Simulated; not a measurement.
# V_La in La2O3 (P-3m1), charge +1

Wanted: the geometry of V_La at charge +1 in La2O3 (P-3m1), and the states that it brings. We take a cell of 90 host atoms with 1 La taken out.

Main program and level: unnamed code; plane-wave PAW DFT, PBEsol; relaxation and single points of a defect supercell at fixed charge in a uniform background.

## Step 1: Set-up

The cell holds 89 atoms: 35 La and 54 O. Cell: a = 11.719 Å, b = 11.719 Å, c = 12.082 Å, α = 90.0°, β = 90.0°, γ = 120.0°. It derives from La2O3 (space group P-3m1). Nearest the centre at fractional (0.556, 0.444, 0.377): O73 at 2.35 Å, O34 at 2.35 Å, O43 at 2.35 Å, O42 at 2.42 Å, O79 at 2.70 Å, O89 at 2.70 Å, O49 at 2.70 Å, O47 at 3.62 Å. The cell carries charge +1.

Structure file:

```xyz
89
Lattice="11.7186 0.0000 0.0000 -5.8593 10.1486 0.0000 0.0000 0.0000 12.0821" Properties=species:S:1:pos:R:3 pbc="T T T"
La    1.9531    1.1276    4.5587
La    0.0000    2.2552    1.4823
O     1.9531    1.1276    2.1385
O     0.0000    2.2552    3.9025
O     0.0000    0.0000    0.0000
La    1.9531    1.1276   10.5997
La    0.0000    2.2552    7.5234
O     1.9531    1.1276    8.1795
O     0.0000    2.2552    9.9435
O     0.0000    0.0000    6.0410
La    0.0000    4.5105    4.5587
La   -1.9531    5.6381    1.4823
O     0.0000    4.5105    2.1385
O    -1.9531    5.6381    3.9025
O    -1.9531    3.3829    0.0000
La    0.0000    4.5105   10.5997
La   -1.9531    5.6381    7.5234
O     0.0000    4.5105    8.1795
O    -1.9531    5.6381    9.9435
O    -1.9531    3.3829    6.0410
La   -1.9531    7.8934    4.5587
La   -3.9062    9.0210    1.4823
O    -1.9531    7.8934    2.1385
O    -3.9062    9.0210    3.9025
O    -3.9062    6.7657    0.0000
La   -1.9531    7.8934   10.5997
La   -3.9062    9.0210    7.5234
O    -1.9531    7.8934    8.1795
O    -3.9062    9.0210    9.9435
O    -3.9062    6.7657    6.0410
La    5.8593    1.1276    4.5587
La    3.9062    2.2552    1.4823
O     5.8593    1.1276    2.1385
O     3.9062    2.2552    3.9025
O     3.9062    0.0000    0.0000
La    5.8593    1.1276   10.5997
La    3.9062    2.2552    7.5234
O     5.8593    1.1276    8.1795
O     3.9062    2.2552    9.9435
O     3.9062    0.0000    6.0410
La    1.9531    5.6381    1.4823
O     3.9062    4.5105    2.1385
O     1.9531    5.6381    3.9025
O     1.9531    3.3829    0.0000
La    3.9062    4.5105   10.5997
La    1.9531    5.6381    7.5234
O     3.9062    4.5105    8.1795
O     1.9531    5.6381    9.9435
O     1.9531    3.3829    6.0410
La    1.9531    7.8934    4.5587
La    0.0000    9.0210    1.4823
O     1.9531    7.8934    2.1385
O     0.0000    9.0210    3.9025
O     0.0000    6.7657    0.0000
La    1.9531    7.8934   10.5997
La    0.0000    9.0210    7.5234
O     1.9531    7.8934    8.1795
O     0.0000    9.0210    9.9435
O     0.0000    6.7657    6.0410
La    9.7655    1.1276    4.5587
La    7.8124    2.2552    1.4823
O     9.7655    1.1276    2.1385
O     7.8124    2.2552    3.9025
O     7.8124    0.0000    0.0000
La    9.7655    1.1276   10.5997
La    7.8124    2.2552    7.5234
O     9.7655    1.1276    8.1795
O     7.8124    2.2552    9.9435
O     7.8124    0.0000    6.0410
La    7.8124    4.5105    4.5587
La    5.8593    5.6381    1.4823
O     7.8124    4.5105    2.1385
O     5.8593    5.6381    3.9025
O     5.8593    3.3829    0.0000
La    7.8124    4.5105   10.5997
La    5.8593    5.6381    7.5234
O     7.8124    4.5105    8.1795
O     5.8593    5.6381    9.9435
O     5.8593    3.3829    6.0410
La    5.8593    7.8934    4.5587
La    3.9062    9.0210    1.4823
O     5.8593    7.8934    2.1385
O     3.9062    9.0210    3.9025
O     3.9062    6.7657    0.0000
La    5.8593    7.8934   10.5997
La    3.9062    9.0210    7.5234
O     5.8593    7.8934    8.1795
O     3.9062    9.0210    9.9435
O     3.9062    6.7657    6.0410
```

Known beforehand: the electronic dielectric constant, (4.91, 4.91, 4.84), and the static one, (26.30, 26.30, 27.07), computed on the host (DFPT, PBEsol).

The cell's shortest repeat is 11.7 Å.

Spin is on, and the cell's moment is fixed at 2 μB.

## Step 2: Geometry, PBEsol

Random displacements of about 0.05 Å break the site symmetry at the start, so that the relaxation can reach a distorted minimum if there is one. Forces are taken at one point at (¼, ¼, ¼). The cell holds 1 electron fewer than the neutral one, with a uniform background that keeps it neutral on the whole. The moment is locked at 2 μB to get this spin state; other moments, where tried, are runs of their own.

Input file qp1_M2.relax/input.yaml:

```yaml
crystal:
  lattice:
    - [3.90620401, -3.0e-08, 0.0]
    - [-1.95310198, 3.38287192, 0.0]
    - [0.0, 0.0, 6.04102513]
  atoms:
    - { symbol: La, position: [0.66666667, 0.33333333, 0.75461999] }
    - { symbol: La, position: [0.33333333, 0.66666667, 0.24538001] }
    - { symbol: O, position: [0.66666667, 0.33333333, 0.35399673] }
    - { symbol: O, position: [0.33333333, 0.66666667, 0.64600327] }
    - { symbol: O, position: [0.0, 0.0, 0.0] }
  supercell: [3, 3, 2]
  defects: [{ vacancy: 40 }]
total_charge: 1
basis:
  ecutwfc: 420
  xc_grid: 2
hamiltonian:
  xc: pbesol
  pseudopotentials: { kind: paw, paw: { folder: soft_1 }, xc_functional: pbe }
kpoints:
  mp_grid: { grid: [1, 1, 1], shift: [0.25, 0.25, 0.25] }
magnetization:
  spin_polarized: true
  initial_magnetization: 2
  spin_locking: { lock_magnetization: hard }
scf:
  occupations: { method: fixed }
  max_iter: 80
output:
  forces: true
  charged_corrections: { epsilon: [4.91, 4.91, 4.84], static_epsilon: [26.3, 26.3, 27.07] }
relax:
  f_tol: 0.02
  max_steps: 80
  random_displacement: { amplitude: 0.05, seed: 3946 }
checkpoint:
  write: "../qp1_M2.relax.run"
  compress: false
  write_wavefunctions: true
  write_every: 100000
```

Started as:

```
$ dft run input.yaml --threads 32 --pin off --max-ram 56524MiB --backend cuda --events-out ev --progress --plain --runs-dir out --max-vram 78GiB
```

What it wrote:

```text
[... repeated set-up lines and file paths are left out, and long positions are rounded to six places ...]
Engine: dft, aarch64-unknown-linux-gnu
[...]
Pseudopotential: La, paw, valence charge 11, recommended cutoff 420 eV (normal), soft_1/La.paw
Pseudopotential: O, paw, valence charge 6, recommended cutoff 420 eV (normal), soft_1/O.paw
Functional definition: PBEsol
[...]
Crystal: 89 atoms, lattice volume = 1436.890 Å³
Basis set: ecut = 420 eV, 28079 PW (Γ), exchange–correlation on 160×160×162 points (8 copies of the dense FFT grid, shifted against one another)
Bands: 444, of which v1, the nominal top of the filled ones, is band 354 counted from 1 (353 counted from 0)
[...]
k-points: 1
[...]
SCF 1 converged in 70 iterations: F = -246105.713285 eV  dr2 = 3.02e-7
[...]
relax step   1: F+E_penalty+E_count = -246105.71328461 eV  Δ(F+E_penalty+E_count) = +0.000e0 eV  max|allowed force component| = 9.024e-1 eV/Å  Δτ_max = 0.0000 Å  (70 SCF iters, dr2 threshold 1.00e-5 e [...]
[... the SCF cycles and remarks between the steps are left out from here to the last step ...]
relax step   9: F+E_penalty+E_count = -246107.45518330 eV  Δ(F+E_penalty+E_count) = -1.281e-3 eV  max|allowed force component| = 2.077e-2 eV/Å  Δτ_max = 0.0068 Å  (14 SCF iters, dr2 threshold 1.70e-6  [...]
relax step  10: F+E_penalty+E_count = -246107.45518487 eV  Δ(F+E_penalty+E_count) = -1.564e-6 eV  max|allowed force component| = 2.503e-2 eV/Å  Δτ_max = 0.0054 Å  (15 SCF iters, accepted)
[...]
relax step  11: F+E_penalty+E_count = -246107.45561376 eV  Δ(F+E_penalty+E_count) = -4.289e-4 eV  max|allowed force component| = 4.521e-3 eV/Å  Δτ_max = 0.0028 Å  (14 SCF iters, accepted)
[...]
```

It took 25 s on 1 × NVIDIA GB200 with 32 threads of Arm Neoverse V2, shared host; peak memory 2.3 GiB.

The steps of the relaxation:

| step | energy less that of the first step (eV) | largest force component (eV/Å) |
| --- | --- | --- |
| 1 | 0.0000 | 0.9024 |
| 2 | -1.0713 | 0.5438 |
| 3 | -1.4032 | 0.4060 |
| 4 | -1.5877 | 0.2071 |
| 5 | -1.6708 | 0.1723 |
| 6 | -1.7251 | 0.1351 |
| 7 | -1.7385 | 0.1032 |
| 8 | -1.7406 | 0.0652 |
| 9 | -1.7419 | 0.0208 |
| 10 | -1.7419 | 0.0250 |
| 11 | -1.7423 | 0.0045 |

The atoms that moved most (Å, from the sites as typed, ahead of the random displacement, the mean shift of all atoms taken out):

| atom | dx | dy | dz | length |
| --- | --- | --- | --- | --- |
| O42 | -0.003 | 0.003 | -0.953 | 0.953 |
| O89 | 0.000 | 0.277 | 0.159 | 0.320 |
| O49 | -0.237 | -0.140 | 0.154 | 0.316 |
| O79 | 0.233 | -0.137 | 0.147 | 0.308 |
| O74 | 0.221 | -0.120 | -0.081 | 0.264 |
| O44 | -0.215 | -0.125 | -0.077 | 0.260 |
| O84 | 0.005 | 0.234 | -0.088 | 0.250 |
| O73 | 0.100 | 0.068 | -0.062 | 0.136 |

The largest force component ends at 0.0045 eV/Å, within the tolerance of 0.02 eV/Å. The energy fell by 1.74 eV, counted from the randomly displaced start.

The atoms nearest to the centre after the run:

| atom | distance (Å) |
| --- | --- |
| O34 | 2.466 |
| O43 | 2.467 |
| O73 | 2.484 |
| O79 | 3.008 |
| O49 | 3.014 |
| O89 | 3.027 |
| O42 | 3.365 |
| O47 | 3.593 |

## Step 3: Single point

The relaxed structure is kept and the sampling changed to a 2×2×2 shifted mesh. This run also reports how far each state near the gap is spread, and the spin density at the nuclei.

The sampling is now a 2×2×2 shifted mesh.

Input file qp1_M2.point/input.yaml:

```yaml
crystal:
  checkpoint: "../qp1_M2.relax.run"
  host: checkpoint
total_charge: 1
basis:
  ecutwfc: 420
  xc_grid: 2
hamiltonian:
  xc: pbesol
  pseudopotentials: { kind: paw, paw: { folder: soft_1 }, xc_functional: pbe }
kpoints:
  mp_grid: { grid: [2, 2, 2], shift: [0.5, 0.5, 0.5] }
magnetization:
  spin_polarized: true
  initial_magnetization: 2
  spin_locking: { lock_magnetization: hard }
scf:
  occupations: { method: fermi_dirac, width: 0.01 }
  max_iter: 80
output:
  forces: true
  eigenvalues: true
  charged_corrections:
    epsilon: [4.91, 4.91, 4.84]
    static_epsilon: [26.3, 26.3, 27.07]
    defect_position: [0.555556, 0.444444, 0.37731]
  eigenstates: { localisation: true }
  populations: true
  efg: {}
checkpoint:
  read: "../qp1_M2.relax.run"
  write: "../qp1_M2.point.run"
  compress: false
  write_wavefunctions: false
  write_every: 100000
```

What it wrote:

```text
crystal.checkpoint: the structure is that of <dir>, a `relax` run, at its step 11: its result, under pbesol at a charge of 1 e; 89 atoms read, 0 with a starting moment; crystal.structure_sha256 for th [...]
[...]
La: output.efg is read without spin–orbit coupling, which moves field gradients at and beside such atoms by some per cent and up to a factor of two; PAW files take it under magnetization.noncollinear  [...]
[...]
Crystal: 89 atoms, lattice volume = 1436.890 Å³
Basis set: ecut = 420 eV, 28079 PW (Γ), exchange–correlation on 160×160×162 points (8 copies of the dense FFT grid, shifted against one another)
[...]
SCF iter   1: F=—  HF=-246107.475320 eV  |F-HF|=—  |Δ(HF+E_count)|=         —  Δρ=1.75e-3 (↑5.54e-4 ↓1.75e-3)  dr2=6.99e-2  dr2_m=9.37e-3  M=2.000 μB ∫|m|=3.283 μB  β_m=0.30  ethr=9.59e-6  ⟨swp⟩=10.8  [...]
[...]
spin=Collinear: Resta preconditioning applied to the charge; magnetization (m = ρ↑ − ρ↓) channel mixes plain (no charge-response kernel on spin).
SCF iter   2: F=—  HF=-246107.474379 eV  |F-HF|=—  |Δ(HF+E_count)|=   9.41e-4  Δρ=1.43e-3 (↑1.07e-3 ↓1.43e-3)  dr2=7.73e-2  dr2_m=8.39e-3  M=2.000 μB ∫|m|=3.354 μB  β_m=0.27  ethr=9.59e-6  ⟨swp⟩=5.5   [...]
[...]
SCF 1 converged in 23 iterations: F = -246107.473259 eV  dr2 = 7.52e-9
[...]
SCF converged after 23 iterations
[...]
--- Löwdin populations: 89 sites ---
[...]
spilling = 0.002077 (of n_electrons = 708.000000)
[...]
```

The job ended after 15 s (1 × NVIDIA GB200 with 32 threads; peak memory 4.1 GiB).

Under PBEsol at a 2×2×2 shifted mesh the largest force component on this structure is 0.07 eV/Å.

States next to the filling edge at the first k-point, on the run's own zero (eigenstates.tsv). The participation number counts the atoms that a state is spread over, of 89; bands count from 0.

| spin | band | energy (eV) | occupation | participation | largest share on | share |
| --- | --- | --- | --- | --- | --- | --- |
| down | 347 | 9.254 | 1.00 | 45.2 | O34 | 0.05 |
| down | 348 | 9.267 | 1.00 | 44.0 | O20 | 0.07 |
| down | 349 | 9.288 | 1.00 | 35.7 | O10 | 0.07 |
| down | 350 | 9.307 | 0.99 | 46.4 | O69 | 0.05 |
| down | 351 | 9.324 | 0.93 | 42.5 | O20 | 0.06 |
| down | 352 | 9.338 | 0.78 | 41.3 | O59 | 0.06 |
| down | 353 | 9.373 | 0.10 | 41.2 | O89 | 0.08 |
| down | 354 | 9.431 | 0.00 | 17.1 | O79 | 0.17 |
| down | 355 | 9.449 | 0.00 | 19.8 | O89 | 0.14 |
| down | 356 | 13.367 | 0.00 | 72.0 | La41 | 0.03 |
| down | 357 | 13.414 | 0.00 | 63.8 | La41 | 0.04 |
| up | 349 | 9.228 | 1.00 | 42.5 | O40 | 0.06 |
| up | 350 | 9.241 | 1.00 | 38.9 | O59 | 0.07 |
| up | 351 | 9.255 | 1.00 | 34.4 | O49 | 0.08 |
| up | 352 | 9.273 | 1.00 | 45.5 | O59 | 0.04 |
| up | 353 | 9.299 | 1.00 | 46.8 | O43 | 0.05 |
| up | 354 | 9.322 | 0.97 | 46.4 | O49 | 0.07 |
| up | 355 | 9.410 | 0.01 | 13.5 | O49 | 0.20 |
| up | 356 | 13.363 | 0.00 | 72.0 | La41 | 0.03 |
| up | 357 | 13.411 | 0.00 | 64.9 | La41 | 0.04 |
| up | 358 | 13.441 | 0.00 | 69.1 | La12 | 0.03 |
| up | 359 | 13.506 | 0.00 | 54.5 | La26 | 0.04 |

The largest moments in the atoms' spheres: O89 0.25, O79 0.24, O49 -0.20, O74 0.17, O84 0.17, O44 -0.12 μB.

Contact couplings A = (2/3) μ0 ge μB gN μN ρs / (2S h), for each element's most abundant magnetic isotope:

| atom | isotope | distance from the centre (Å) | contact spin density (e/Å³) | A (MHz) |
| --- | --- | --- | --- | --- |
| La71 | 139La | 3.80 | -0.175 | -8.2 |
| La66 | 139La | 5.40 | -0.159 | -7.5 |
| La86 | 139La | 5.41 | -0.143 | -6.7 |
| La76 | 139La | 3.70 | -0.128 | -6.1 |
| La36 | 139La | 7.18 | -0.128 | -6.0 |
| La31 | 139La | 3.86 | -0.122 | -5.7 |
| La55 | 139La | 7.18 | -0.120 | -5.7 |
| La50 | 139La | 3.88 | -0.120 | -5.7 |
| La70 | 139La | 3.88 | -0.105 | -4.9 |
| La75 | 139La | 7.19 | -0.0961 | -4.5 |

From the caveats of place-levels on the PBEsol run of this state at a 2×2×2 shifted mesh, each cut to its opening words:

- charge +1 (2 μB): it parts from the run at its places by a charge that spreads by about 4.9 Å along one vector (1.8 Å or more is wide), by its potential at epsilon [4.91, 4.91, [...]
- charge +1 (2 μB): a band-filling correction moves a carrier to the host's band edge, which changes its energy by -0.004 eV
- charge +1 (2 μB): its displacements don't fall off away from the defect: farther atoms stand 0.029 Å off the host's places
- charge +1 (2 μB): its moments are held at its close (magnetization.spin_locking), by a field of 0.004 eV a Bohr magneton, and its energy and levels are of the state that this [...]

## Step 4: Outcome

```yaml
charge: +1
total_moment: 2.00 μB, locked in the input
energy_gained_in_the_first_finished_relaxation_of_this_state_as_set_up: 1.74 eV, from the randomly displaced start
largest_displacement_from_the_ideal_sites: 0.95 Å
atoms_nearest_to_the_centre: O 2.47, O 2.47, O 2.48, O 3.01, O 3.01, O 3.03 Å
states_at_the_filling_edge: filled in part
largest_moment_in_an_atom_s_sphere: 0.25 μB on O89; 1 other comes within a tenth of that
```

What this shows: At charge +1 the cell relaxes by 1.74 eV from its start (a figure that depends in part on that start) in its first finished relaxation; after the last one (PBEsol) atoms stand up to 0.95 Å from the ideal sites. place-levels (PBEsol) holds charge +1 at 2 μB (lowest) and 0 μB (0.06 eV over the lowest), and puts (+1/0) at -0.06 eV (with band filling) above the valence top, with a gap of 3.77 eV. The energy fell by 1.742 eV from the randomly displaced start; against the sites as typed, O42 ends farthest off, by 0.95 Å, once the mean shift is taken out. Against a neutral run at the same places, place-levels reads the difference in charge as wide (4.90 Å where it is widest against the cell, wide from 1.76 Å); the carrier so read can be that of either run. Under PBEsol at a 2×2×2 shifted mesh, some levels at the filling edge are filled in part, under a smearing of 0.01 eV. Under PBEsol the spin or a carrier reads as spread out; as far as it is, those hyperfine couplings shrink as the cell grows and aren't those of a centre alone. What this leaves open: PBEsol makes the gap too small and tends to spread out bound carriers; spin–orbit coupling, which can matter with heavy atoms, is left out.

[Logs are printed without paths, hosts, clocks, repeated set-up lines and the standing remarks that a program may print on its own settings, such as how far it seeks lower states.]

[Hosts, paths, dates, database ids (printed as entryN), source tags and the programs' standing remarks are cut or masked in the printed files.]

[A defect's name tells the site on which it was built; relaxed atoms can leave that site.]

[For some hosts the program warned that the k-mesh of the response run may be too coarse for force constants and the static dielectric constant; such warnings are not shown here.]
